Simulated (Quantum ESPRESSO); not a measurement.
# How volume moves the moments of CrAgSe2, part 2 of 2

How does volume change the magnetic state of CrAgSe2?

Quantum ESPRESSO 7.5; PBE with U = 3.5 eV on Cr d (ortho-atomic projectors); plane waves with GBRV 1.5 PBE potentials, no spin-orbit coupling.

So far, absolute magnetization (μB): step 2 (volume 0.92, ferro +) 3.77.

### 4. Volume 0.92, no spin polarisation

The input, pw.in:

```
&CONTROL
  calculation = 'scf'
  prefix = 'pwscf'
  outdir = './tmp'
  pseudo_dir = './pseudo'
  disk_io = 'nowf'
  tprnfor = .true.
  tstress = .true.
/
&SYSTEM
  ibrav = 0
  celldm(1) = 8
  nat = 4
  ntyp = 3
  ecutwfc = 40
  ecutrho = 280
  nbnd = 31
  occupations = 'smearing'
  smearing = 'fd'
  degauss = 0.00367493
/
&ELECTRONS
  conv_thr = 8d-09
  electron_maxstep = 150
  mixing_beta = 0.3
/
ATOMIC_SPECIES
Cr     51.9961 cr_pbe_v1.5.uspp.F.UPF
Ag    107.8682 ag_pbe_v1.4.uspp.F.UPF
Se     78.9710 se_pbe_v1.uspp.F.UPF
CELL_PARAMETERS alat
   0.4229528389022    0.2441919354000    1.6257991616753
  -0.4229528389022    0.2441919354000    1.6257991616753
   0.0000000000000   -0.4883838708001    1.6257991616753
ATOMIC_POSITIONS crystal
Cr      0.0000000000    0.0000000000    0.0000000000
Ag      0.1480000000    0.1480000000    0.1480000000
Se      0.2640000000    0.2640000000    0.2640000000
Se      0.7250000000    0.7250000000    0.7250000000
K_POINTS automatic
8 8 8 0 0 0
HUBBARD {ortho-atomic}
U Cr-3d 3.5000
```

Launch:

```sh
OMP_NUM_THREADS=1 mpirun -n 4 pw.x -nk 4 -in pw.in > pw.out
```

Log:

```text
     [... lines left out ...]
Program PWSCF v.7.5 starts
     [... lines left out ...]
     number of atoms/cell      =            4
     [... lines left out ...]
     number of electrons       =        45.00
     number of Kohn-Sham states=           31
     kinetic-energy cutoff     =      40.0000  Ry
     charge density cutoff     =     280.0000  Ry
     scf convergence threshold =      8.0E-09
     [... lines left out ...]
      6 Sym. Ops. (no inversion) found
     [... lines left out ...]
     number of k points=    65  Fermi-Dirac smearing, width (Ry)=  0.0037
     [... lines left out ...]
     iteration # 22     ecut=    40.00 Ry     beta= 0.30
     [... lines left out ...]
     Tr[ns(  1)] =   4.71882
     [... lines left out ...]
     the Fermi energy is    10.9798 ev
!    total energy              =    -558.01253832 Ry
     estimated scf accuracy    <          4.1E-09 Ry
     smearing contrib. (-TS)   =      -0.00477590 Ry
     [... lines left out ...]
     convergence has been achieved in  22 iterations
     [... lines left out ...]
     Total force =     0.068287     Total SCF correction =     0.000064
     [... lines left out ...]
          total   stress  (Ry/bohr**3)                   (kbar)     P=       52.31
     [... lines left out ...]
```

It took 81 s on 4 MPI ranks of Intel Xeon 6975P-C (Granite Rapids), shared host; peak memory 0.55 GiB.

Read from the output:

```
smearing term TS : 0.06498 eV
pressure         : 5.231 GPa
final state      : non-magnetic (no spin polarisation)
```

### 5. Volume 1.08, ferro +

pw.in: that of step 4 with these lines changed.

```diff
@@ -16,3 +16,3 @@
   ecutrho = 280
-  nbnd = 31
+  nbnd = 33
   occupations = 'smearing'
@@ -20,2 +20,6 @@
   degauss = 0.00367493
+  nspin = 2
+  starting_magnetization(1) = 0.2143
+  starting_magnetization(2) = 0
+  starting_magnetization(3) = 0
 /
@@ -31,5 +35,5 @@
 CELL_PARAMETERS alat
-   0.4229528389022    0.2441919354000    1.6257991616753
-  -0.4229528389022    0.2441919354000    1.6257991616753
-   0.0000000000000   -0.4883838708001    1.6257991616753
+   0.4461736521771    0.2575984781944    1.7150582356973
+  -0.4461736521771    0.2575984781944    1.7150582356973
+   0.0000000000000   -0.5151969563911    1.7150582356973
 ATOMIC_POSITIONS crystal
```

Log:

```text
     [... lines left out ...]
Program PWSCF v.7.5 starts
     [... lines left out ...]
     number of atoms/cell      =            4
     [... lines left out ...]
     number of electrons       =        45.00
     number of Kohn-Sham states=           33
     kinetic-energy cutoff     =      40.0000  Ry
     charge density cutoff     =     280.0000  Ry
     scf convergence threshold =      8.0E-09
     [... lines left out ...]
      6 Sym. Ops. (no inversion) found
     [... lines left out ...]
     number of k points=    65  Fermi-Dirac smearing, width (Ry)=  0.0037
     [... lines left out ...]
     iteration # 20     ecut=    40.00 Ry     beta= 0.30
     [... lines left out ...]
     Magnetic moment per site  (integrated on atomic sphere of radius R)
     atom   1 (R=0.246)  charge= 12.0644  magn=  3.2330
     atom   2 (R=0.246)  charge= 16.8399  magn= -0.0319
     atom   3 (R=0.246)  charge=  3.7832  magn= -0.2341
     atom   4 (R=0.246)  charge=  3.8344  magn= -0.1540
     [... lines left out ...]
     Tr[ns(  1)] (up, down, total) =   4.00423  0.41382  4.41804
     [... lines left out ...]
     the Fermi energy is     8.4837 ev
!    total energy              =    -558.28070510 Ry
     estimated scf accuracy    <          1.6E-09 Ry
     smearing contrib. (-TS)   =      -0.00020725 Ry
     [... lines left out ...]
     total magnetization       =     3.00 Bohr mag/cell
     absolute magnetization    =     4.23 Bohr mag/cell
     convergence has been achieved in  20 iterations
     [... lines left out ...]
     Total force =     0.085690     Total SCF correction =     0.000109
     [... lines left out ...]
          total   stress  (Ry/bohr**3)                   (kbar)     P=       -4.50
     [... lines left out ...]
```

Wall time 2.6 min (4 MPI ranks); peak memory 1.1 GiB.

Read from the output:

```yaml
smearing_term_ts: 0.002820 eV
pressure: -0.4503 GPa
magnetization: 3.001 μB
absolute_magnetization: 4.231 μB
final_state: ferromagnetic
largest_moment: 3.233 μB
```

### 6. All points

The runs not shown differ from these in the moved quantity alone.

Final states:

| volume | ferro + | antiferro q=(0,0,1/2) +- | no spin polarisation |
| --- | --- | --- | --- |
| 0.92 | ferromagnetic | antiferromagnetic | non-magnetic |
| 0.96 | ferromagnetic | antiferromagnetic | non-magnetic |
| 1 | ferromagnetic | antiferromagnetic | non-magnetic |
| 1.04 | ferromagnetic | antiferromagnetic | non-magnetic |
| 1.08 | ferromagnetic | antiferromagnetic | non-magnetic |

Largest site moment against volume:

| volume (factor) | ferro + (μB) | antiferro q=(0,0,1/2) +- (μB) |
| --- | --- | --- |
| 0.9200 | 2.95 | 2.89 |
| 0.9600 | 3.03 | 2.97 |
| 1.0000 | 3.10 | 3.04 |
| 1.0400 | 3.17 | 3.11 |
| 1.0800 | 3.23 | 3.18 |

Table of energy less that of the parallel start by volume; values in meV a seeded atom:

| volume (factor) | antiferro q=(0,0,1/2) +- | no spin polarisation |
| --- | --- | --- |
| 0.9200 | 52.7 | 3151 |
| 0.9600 | 54.0 | 3319 |
| 1.0000 | 55.0 | 3474 |
| 1.0400 | 55.8 | 3617 |
| 1.0800 | 56.6 | 3751 |

Table of energy over the lowest by volume; values in meV an atom:

| volume (factor) | ferro + | antiferro q=(0,0,1/2) +- | no spin polarisation |
| --- | --- | --- | --- |
| 0.9200 | 124 | 138 | 912 |
| 0.9600 | 64.2 | 77.7 | 894 |
| 1.0000 | 26.2 | 39.9 | 895 |
| 1.0400 | 5.94 | 19.9 | 910 |
| 1.0800 | 0 | 14.1 | 938 |

### 7. What came out

- moment, parallel start: 2.95 to 3.23 μB
- states met from these starts: antiferromagnetic and ferromagnetic

In words: The moment of the parallel start goes from 2.95 μB at 0.92 to 3.23 μB at 1.08. The net moment of the cell goes from 3.00 to 3.00 μB. The radius of the spheres follows the nearest distance, so part of the change of the site moments is the spheres'. The largest moment of the start antiferro q=(0,0,1/2) +- lies between 2.89 and 3.18 μB. The start antiferro q=(0,0,1/2) +- lies over the parallel one at every finished point, by 52.7 to 56.6 meV a seeded atom.

[Logs and program files are shortened in this print: banners, set-up blocks, solver, clock and traceback lines can be left out without a mark of their own.]

[Logs are printed without paths, hosts, clocks, repeated set-up lines and the standing remarks that a program may print on its own settings, such as how far it seeks lower states.]

[Hosts, paths, dates, database ids (printed as entryN), source tags and the programs' standing remarks are cut or masked in the printed files.]

[Where a cell is said to come from a database of computed structures, the database is the Materials Project.]
